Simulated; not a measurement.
Two G0W0 runs on BN (P6_3/mmc).

The database entry behind the starting cell differs from later determinations by our own check (about 0.3 % short, minor phase), so it need not match the best structure at ambient conditions.

It takes space group P6_3/mmc (No. 194, hexagonal). Conventional cell: a = 2.498 Å, b = 2.498 Å, c = 6.636 Å, α = 90.00°, β = 90.00°, γ = 120.00°. Nearest to B lie 3 N at 1.44 Å. Nearest to N lie 3 B at 1.44 Å. Farther neighbours and most contacts between anions are not listed.

```xyz
4
Lattice="2.4982 0.0000 0.0000 -1.2491 2.1635 0.0000 0.0000 0.0000 6.6357" Properties=species:S:1:pos:R:3 pbc="T T T"
B     0.0000    1.4424    1.6589
B     1.2491    0.7212    4.9768
N     0.0000    1.4424    4.9768
N     1.2491    0.7212    1.6589
```

The cell and positions come from the Crystallography Open Database and are kept as given unless a step says otherwise. PAW set soft_2, made with PBE.

The first (start PBE, 9×9×2 mesh, 107 empty bands, screening to 120 eV; 1 × NVIDIA H100 80GB HBM3 (shared by 6 runs) with 2 threads of AMD EPYC 7R13 (Zen 3), shared host) gave, on its mesh: starting gap 4.41 eV, G0W0 gap 5.92 eV, RPA ε∞ (mean) 3.88, 15 s.

The second changes mesh from 9×9×2 to 6×6×2. What does it give?

It gave: starting gap 4.29 eV, G0W0 gap 5.79 eV, RPA ε∞ (mean) 3.87, 6.7 s. The G0W0 gap moves by −0.13 eV, −0.12 eV from the start and −0.01 eV from the correction. Σc changes by +0.04 eV at the valence top and +0.03 eV at the conduction bottom, and Σx − Vxc between them by −0.003 eV.

Limits: not at the basis limit; coarse k mesh.

[Paths, hosts, dates, memory and timing lines, banners, echoed tables and standing remarks are left out of the program output.]

[Logs are printed without paths, hosts, clocks, repeated set-up lines and the standing remarks that a program may print on its own settings, such as how far it seeks lower states.]

[Runs of the session that timed out or met a known fault of the program may be left out.]

[Cells called generated may have been cut or substituted from an entry of the Crystallography Open Database or the Materials Project.]

[Hosts, paths, dates, database ids (printed as entryN), source tags and the programs' standing remarks are cut or masked in the printed files.]
